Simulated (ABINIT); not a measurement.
# WSe2 (P6_3/mmc): Bethe-Salpeter spectra with ABINIT

Aim: follow the lowest exciton of WSe2 (P6_3/mmc) as the mesh is refined.

Main program and level: ABINIT 10.8.3; PBE and many-body steps on it, plane waves.

Report form: the programs' logs are mostly left out.

The database entry behind the starting cell differs from later determinations by our own check (a about 0.2 % long), so it need not match the best structure at ambient conditions.

## Step 1: Set-up

The structure is hexagonal, space group P6_3/mmc (No. 194). Conventional cell: a = 3.290 Å, b = 3.290 Å, c = 12.970 Å, α = 90.00°, β = 90.00°, γ = 120.00°. W has 6 Se at 2.53 Å nearest. Nearest to Se lie 3 W at 2.53 Å. Farther neighbours and most contacts between anions are not listed.

Structure file:

```cif
data_structure
_symmetry_space_group_name_H-M 'P 1'
_symmetry_Int_Tables_number 1
_cell_length_a 3.2900
_cell_length_b 3.2900
_cell_length_c 12.9700
_cell_angle_alpha 90.000
_cell_angle_beta 90.000
_cell_angle_gamma 120.000
_cell_volume 121.58
loop_
_atom_site_label
_atom_site_type_symbol
_atom_site_fract_x
_atom_site_fract_y
_atom_site_fract_z
_atom_site_occupancy
W1 W 0.33333 0.66667 0.25000 1
W2 W 0.66667 0.33333 0.75000 1
Se3 Se 0.33333 0.66667 0.62100 1
Se4 Se 0.66667 0.33333 0.12100 1
Se5 Se 0.33333 0.66667 0.87900 1
Se6 Se 0.66667 0.33333 0.37900 1
```

The cell and positions come from the Crystallography Open Database and are kept as given unless a step says otherwise. Spin-orbit coupling is left out unless a step names it.

## Step 2: Empty states on the mesh, 3×3×1 mesh, 226 bands

This step: ABINIT 10.8.3; DFT, PBE, plane waves, norm-conserving pseudopotentials.

The sums over transitions need many empty states on a uniform mesh; this step solves for them.

Input file run.abi:

```
acell 3*1.0 Angstrom
rprim 
  3.290000000028 -0.000000000007 0.000000000000
  -1.645000000008 2.849223578479 0.000000000000
  0.000000000000 0.000000000000 12.970000000000
ntypat 2
znucl 74 34
natom 6
typat 1 1 2 2 2 2
xred 
  0.333333333333 0.666666666667 0.250000000000
  0.666666666667 0.333333333333 0.750000000000
  0.333333333333 0.666666666667 0.621000000000
  0.666666666667 0.333333333333 0.121000000000
  0.333333333333 0.666666666667 0.879000000000
  0.666666666667 0.333333333333 0.379000000000
pp_dirpath "pseudos"
pseudos "W.upf, Se.upf"
ecut 58
ngkpt 3 3 1
nshiftk 1
shiftk 0 0 0
kptopt 1
chksymbreak 0
iscf -2
irdden 1
istwfk *1
nband 226
nbdbuf 20
tolwfr 1e-09
nstep 60
prtvol 0
indata_prefix "in"
outdata_prefix "out"
tmpdata_prefix "tmp"
```

Started as:

```console
> OMP_NUM_THREADS=1 mpirun -n 3 abinit run.abi > log
```

Wall time 3.4 min (3 MPI ranks of Arm Neoverse V2, shared host); peak memory 0.6 GiB; 10 min of CPU time.

Numbers from this step:

```
gap                                                           : 1.330 eV
k of the valence top                                          : 0, 0, 0
k of the conduction bottom                                    : 0.3333, 0.3333, 0
least direct gap                                              : 1.524 eV
k points computed                                             : 3
lowest point of the top converged band, above the valence top : 55.1085 eV
```

On this mesh the gap is 1.330 eV.

The density comes from a self-consistent run that is not shown.

## Step 3: Screening, 3×3×1 mesh, 206 bands, screening to 130.6 eV

The RPA dielectric matrix is built and inverted for each q.

This step: RPA screening on PBE, plane waves, norm-conserving pseudopotentials.

Edit run.abi of step 2 so:

```diff
@@ -24,10 +24,11 @@
 chksymbreak 0
-iscf -2
-irdden 1
 istwfk *1
-nband 226
-nbdbuf 20
-tolwfr 1e-09
-nstep 60
-prtvol 0
+occopt 1
+irdwfk 1
+optdriver 3
+nband 206
+ecuteps 4.8
+inclvkb 2
+awtr 1
+symchi 1
 indata_prefix "in"
```

Started as:

```console
> OMP_NUM_THREADS=1 mpirun -n 4 abinit run.abi > log
```

The job ended after 2.5 min (4 MPI ranks; peak memory 2.8 GiB; 10 min of CPU time).

Numbers from this step:

```
ε∞ with local fields, on this mesh, along the program's q direction : 18.75
the same without local fields                                       : 21.02
plasma frequency                                                    : 37.50 eV
plane waves in the screening matrix                                 : 403
```

Local fields lower ε∞ by 11 %. On a Γ-centred mesh this coarse the value itself is usually too large, while a short band sum pulls it down.

## Step 4: Self-energy, 3×3×1 mesh, 206 bands, screening to 130.6 eV

The self-energy is evaluated for the states that the input lists, and the levels follow from it, in one-shot runs by the linearised quasiparticle equation.

This step: G0W0 on PBE, plane waves, norm-conserving pseudopotentials.

Edit run.abi of step 3 so:

```diff
@@ -27,8 +27,17 @@
 irdwfk 1
-optdriver 3
+optdriver 4
 nband 206
+gwcalctyp 0
+ecutsigx 58
+symsigma 1
+nkptgw 2
+kptgw 
+  0.0000000000 0.0000000000 0.0000000000
+  0.3333333333 0.3333333333 0.0000000000
+bdgw 
+  61 64
+  61 64
 ecuteps 4.8
-inclvkb 2
-awtr 1
-symchi 1
+irdscr 1
+ppmodel 1
 indata_prefix "in"
```

Run time: 18 s. Hardware: 4 MPI ranks; peak memory 1.9 GiB; 70 s of CPU time.

This step gave:

| Item | Value |
| --- | --- |
| G0W0 gap on the points computed | 1.880 eV |
| starting gap on the mesh | 1.330 eV |
| k of the valence top | 0, 0, 0 |
| k of the conduction bottom | 0.3333, 0.3333, 0 |
| least direct G0W0 gap on the computed points | 2.137 eV |

The gap on the mesh goes from 1.33 eV to 1.88 eV, a correction of +0.55 eV.

The gap opens by 0.550 eV; the next steps shift the empty bands rigidly by 0.613 eV, the correction at the start's least direct gap.

## Step 5: Excitons

Light makes an electron and a hole together. The Bethe-Salpeter equation adds their screened attraction and their exchange, in a window of bands around the gap.

This step: Bethe-Salpeter equation on PBE with a scissors shift, plane waves, norm-conserving pseudopotentials.

Edit run.abi of step 4 so:

```diff
@@ -27,17 +27,17 @@
 irdwfk 1
-optdriver 4
-nband 206
-gwcalctyp 0
-ecutsigx 58
-symsigma 1
-nkptgw 2
-kptgw 
-  0.0000000000 0.0000000000 0.0000000000
-  0.3333333333 0.3333333333 0.0000000000
-bdgw 
-  61 64
-  61 64
-ecuteps 4.8
+optdriver 99
+bs_calctype 1
+mbpt_sciss 0.613 eV
+bs_loband 56
+nband 70
+bs_exchange_term 1
+bs_coulomb_term 11
+bs_coupling 0
+bs_algorithm 1
+bs_freq_mesh 0 5 0.05 eV
+zcut 0.1 eV
+ecuteps 3
+ecutwfn 29
+inclvkb 2
 irdscr 1
-ppmodel 1
 indata_prefix "in"
```

Elapsed: 20 s, on 4 MPI ranks; peak memory 0.81 GiB.

This step gave:

| Quantity | Value |
| --- | --- |
| direct gap of the transition levels | 2.137 eV |
| transitions in the window | 504 |
| first strong exciton (over a fiftieth of the strongest listed) | 1.836 eV |
| lowest state | 1.834 eV |
| binding of the lowest state below the direct gap | 0.3031 eV |
| Coulomb term of one mesh cell | 0.2116 eV |

The binding is 1.4 times the screened Coulomb term of one mesh cell (0.21 eV), so it is not shown settled.

The lowest state lies at 1.834 eV, 0.303 eV under the direct gap.

Lines within 3 meV are set at the lowest of them, and the highest group, which the list may cut short, is left out. Lines of the exciton spectrum (strongest = 100):

```csv
position (eV),lines merged,"oscillator strength, relative"
1.834,4,100
2.331,4,3.9
2.466,1,0.0
2.509,1,5.2
2.700,1,0.0
2.818,1,0.0
3.006,2,0.0
```

The ε₂ has structure finer than the step of the table below, so its rows give means over 0.2 eV, whole bins alone (the curve runs from 0 to 5 eV). Peaks (eV: height): BSE 1.85: 53.0, 3.70: 40.8; no electron-hole interaction 2.15: 34.9, 4.15: 43.2; Kohn-Sham, no shift 1.55: 33.8, 1.75: 28.8, 3.55: 43.1.

Mean over the three Cartesian directions of q; broadening 0.1 eV; transition window only. Limits: finite bands, cutoff and mesh; no spin-orbit coupling; coarse k mesh; exciton not shown settled in the k mesh. ε₂ against photon energy; means over each step:

```csv
photon energy (eV),BSE,no electron-hole interaction,"Kohn-Sham, no shift"
0.2,0.0879,0.0530,0.130
0.4,0.187,0.111,0.283
0.6,0.315,0.178,0.498
0.8,0.498,0.265,0.856
1.0,0.802,0.387,1.60
1.2,1.40,0.574,3.84
1.4,2.95,0.902,16.4
1.6,9.55,1.59,27.7
1.8,40.1,3.63,22.9
2.0,18.1,14.9,8.53
2.2,5.63,28.2,4.66
2.4,5.06,23.6,2.48
2.6,3.68,8.92,4.13
2.8,2.62,4.98,5.87
3.0,6.01,2.53,4.52
3.2,8.32,3.88,6.62
3.4,10.0,6.04,20.4
3.6,25.9,4.51,34.2
3.8,31.7,6.33,13.8
4.0,12.9,18.6,11.5
4.2,8.80,35.2,14.1
4.4,11.2,14.4,7.55
4.6,4.01,11.4,4.18
4.8,2.49,14.2,5.28
```

## Step 6: Model screening

Edit run.abi of step 5 so:

```diff
@@ -30,6 +30,6 @@
 mbpt_sciss 0.613 eV
-bs_loband 56
-nband 70
+bs_loband 61
+nband 64
 bs_exchange_term 1
-bs_coulomb_term 11
+bs_coulomb_term 21
 bs_coupling 0
@@ -41,3 +41,4 @@
 inclvkb 2
-irdscr 1
+mdf_epsinf 18.75
+irdden 1
 indata_prefix "in"
```

Wall time 6.3 s (4 MPI ranks); peak memory 0.8 GiB; 25 s of CPU time.

This step gave:

| Quantity | Value |
| --- | --- |
| direct gap of the transition levels | 2.137 eV |
| transitions in the window | 36 |
| first strong exciton (over a fiftieth of the strongest listed) | 1.930 eV |
| lowest state | 1.928 eV |
| binding of the lowest state below the direct gap | 0.2087 eV |
| Coulomb term of one mesh cell | 0.2116 eV |

The binding is 0.99 times the screened Coulomb term of one mesh cell (0.21 eV), so it is not shown settled.

The lowest state lies at 1.928 eV, 0.209 eV under the direct gap.

## Step 7: Empty states on the mesh, 6×6×2 mesh, 76 bands

This step: DFT, PBE, plane waves, norm-conserving pseudopotentials.

Edit run.abi of step 6 so:

```diff
@@ -19,3 +19,3 @@
 ecut 58
-ngkpt 3 3 1
+ngkpt 6 6 2
 nshiftk 1
@@ -24,21 +24,10 @@
 chksymbreak 0
+iscf -2
+irdden 1
 istwfk *1
-occopt 1
-irdwfk 1
-optdriver 99
-bs_calctype 1
-mbpt_sciss 0.613 eV
-bs_loband 61
-nband 64
-bs_exchange_term 1
-bs_coulomb_term 21
-bs_coupling 0
-bs_algorithm 1
-bs_freq_mesh 0 5 0.05 eV
-zcut 0.1 eV
-ecuteps 3
-ecutwfn 29
-inclvkb 2
-mdf_epsinf 18.75
-irdden 1
+nband 76
+nbdbuf 6
+tolwfr 1e-09
+nstep 60
+prtvol 0
 indata_prefix "in"
```

Wall time 2.6 min (4 MPI ranks); peak memory 0.74 GiB; 10 min of CPU time.

This step gave:

| Item | Value |
| --- | --- |
| gap | 0.9782 eV |
| k of the valence top | 0, 0, 0 |
| k of the conduction bottom | 0.1667, 0.1667, 0 |
| least direct gap | 1.524 eV |
| k points computed | 14 |
| lowest point of the top converged band, above the valence top | 2.855 eV |

On this mesh the gap is 0.978 eV.

## Step 8: k mesh (6×6×2)

This step: Bethe-Salpeter equation on PBE with a scissors shift, plane waves, norm-conserving pseudopotentials.

Edit run.abi of step 7 so:

```diff
@@ -24,10 +24,21 @@
 chksymbreak 0
-iscf -2
+istwfk *1
+occopt 1
+irdwfk 1
+optdriver 99
+bs_calctype 1
+mbpt_sciss 0.613 eV
+bs_loband 61
+nband 64
+bs_exchange_term 1
+bs_coulomb_term 21
+bs_coupling 0
+bs_algorithm 1
+bs_freq_mesh 0 5 0.05 eV
+zcut 0.1 eV
+ecuteps 3
+ecutwfn 29
+inclvkb 2
+mdf_epsinf 18.75
 irdden 1
-istwfk *1
-nband 76
-nbdbuf 6
-tolwfr 1e-09
-nstep 60
-prtvol 0
 indata_prefix "in"
```

It took 20 s on 4 MPI ranks; peak memory 2.3 GiB.

This step gave:

* direct gap of the transition levels: 2.137 eV
* transitions in the window: 288
* first strong exciton (over a fiftieth of the strongest listed): 2.040 eV
* lowest state: 2.040 eV
* binding of the lowest state below the direct gap: 0.09657 eV
* Coulomb term of one mesh cell: 0.1058 eV

The binding is 0.91 times the screened Coulomb term of one mesh cell (0.11 eV), so it is not shown settled.

The lowest state lies at 2.040 eV, 0.097 eV under the direct gap.

The window of bands is narrower than in the first exciton run, so this row is not like for like with it.

## Step 9: Empty states on the mesh, 9×9×2 mesh, 76 bands

This step: DFT, PBE, plane waves, norm-conserving pseudopotentials.

Edit run.abi of step 8 so:

```diff
@@ -19,3 +19,3 @@
 ecut 58
-ngkpt 6 6 2
+ngkpt 9 9 2
 nshiftk 1
@@ -24,21 +24,10 @@
 chksymbreak 0
+iscf -2
+irdden 1
 istwfk *1
-occopt 1
-irdwfk 1
-optdriver 99
-bs_calctype 1
-mbpt_sciss 0.613 eV
-bs_loband 61
-nband 64
-bs_exchange_term 1
-bs_coulomb_term 21
-bs_coupling 0
-bs_algorithm 1
-bs_freq_mesh 0 5 0.05 eV
-zcut 0.1 eV
-ecuteps 3
-ecutwfn 29
-inclvkb 2
-mdf_epsinf 18.75
-irdden 1
+nband 76
+nbdbuf 6
+tolwfr 1e-09
+nstep 60
+prtvol 0
 indata_prefix "in"
```

It took 4 min on 4 MPI ranks; peak memory 0.94 GiB; 16 min of CPU time.

This step gave:

- gap: 1.074 eV
- k of the valence top: 0, 0, 0
- k of the conduction bottom: 0.2222, 0.1111, 0
- least direct gap: 1.524 eV
- k points computed: 24
- lowest point of the top converged band, above the valence top: 2.855 eV

On this mesh the gap is 1.074 eV.

## Step 10: k mesh (9×9×2)

This step: Bethe-Salpeter equation on PBE with a scissors shift, plane waves, norm-conserving pseudopotentials.

Edit run.abi of step 9 so:

```diff
@@ -24,10 +24,21 @@
 chksymbreak 0
-iscf -2
+istwfk *1
+occopt 1
+irdwfk 1
+optdriver 99
+bs_calctype 1
+mbpt_sciss 0.613 eV
+bs_loband 61
+nband 64
+bs_exchange_term 1
+bs_coulomb_term 21
+bs_coupling 0
+bs_algorithm 1
+bs_freq_mesh 0 5 0.05 eV
+zcut 0.1 eV
+ecuteps 3
+ecutwfn 29
+inclvkb 2
+mdf_epsinf 18.75
 irdden 1
-istwfk *1
-nband 76
-nbdbuf 6
-tolwfr 1e-09
-nstep 60
-prtvol 0
 indata_prefix "in"
```

The job ended after 45 s (4 MPI ranks; peak memory 3.8 GiB).

This step gave:

| Quantity | Value |
| --- | --- |
| direct gap of the transition levels | 2.137 eV |
| transitions in the window | 648 |
| first strong exciton (over a fiftieth of the strongest listed) | 2.057 eV |
| lowest state | 2.057 eV |
| binding of the lowest state below the direct gap | 0.08022 eV |
| Coulomb term of one mesh cell | 0.08075 eV |

The binding is 0.99 times the screened Coulomb term of one mesh cell (0.08 eV), so it is not shown settled.

The lowest state lies at 2.057 eV, 0.080 eV under the direct gap.

The ε₂ has structure finer than the step of the table below, so its rows give means over 0.2 eV, whole bins alone (the curve runs from 0 to 5 eV). Peaks (eV: height): BSE 2.20: 4.82, 2.95: 13.2; no electron-hole interaction 2.30: 4.70, 3.00: 13.2; Kohn-Sham, no shift 1.65: 4.67, 2.40: 13.4.

Mean over the three Cartesian directions of q; broadening 0.1 eV; transition window only. Limits: finite bands, cutoff and mesh; no spin-orbit coupling; exciton not shown settled in the k mesh. The ε₂ by photon energy; means over each step:

```csv
photon energy (eV),BSE,no electron-hole interaction,"Kohn-Sham, no shift"
0.2,0.0162,0.0143,0.0308
0.4,0.0336,0.0296,0.0655
0.6,0.0536,0.0470,0.109
0.8,0.0782,0.0679,0.173
1.0,0.111,0.0949,0.283
1.2,0.158,0.133,0.537
1.4,0.234,0.190,1.61
1.6,0.383,0.292,4.00
1.8,0.810,0.526,3.41
2.0,2.77,1.49,3.42
2.2,4.36,3.90,7.50
2.4,2.92,3.56,12.1
2.6,5.41,3.25,11.5
2.8,9.76,7.23,8.88
3.0,12.9,12.0,6.60
3.2,10.3,11.7,4.87
3.4,7.52,9.04,3.10
3.6,5.73,6.69,1.21
3.8,3.68,5.05,0.545
4.0,2.11,3.21,0.310
4.2,0.791,1.30,0.210
4.4,0.409,0.573,0.155
4.6,0.254,0.322,0.119
4.8,0.181,0.218,0.0947
```

The window of bands is narrower than in the first exciton run, so this row is not like for like with it.

(Continued in part 2 of 2.)

[Paths, hosts, dates, memory and timing lines, banners, echoed tables and standing remarks are left out of the program output.]

[Logs are printed without paths, hosts, clocks, repeated set-up lines and the standing remarks that a program may print on its own settings, such as how far it seeks lower states.]

[Runs of the session that timed out or met a known fault of the program may be left out.]

[Hosts, paths, dates, database ids (printed as entryN), source tags and the programs' standing remarks are cut or masked in the printed files.]

[G0W0 gaps are taken among the corrected bands and points alone; a level outside them can change the order at an edge.]

[Where the unnamed code stands beside ABINIT at settings called matched, ABINIT's density can come from a denser mesh and the files from another edition; pairs whose starting gaps differed by over 0.03 eV were left out, so agreement reads better than it is.]
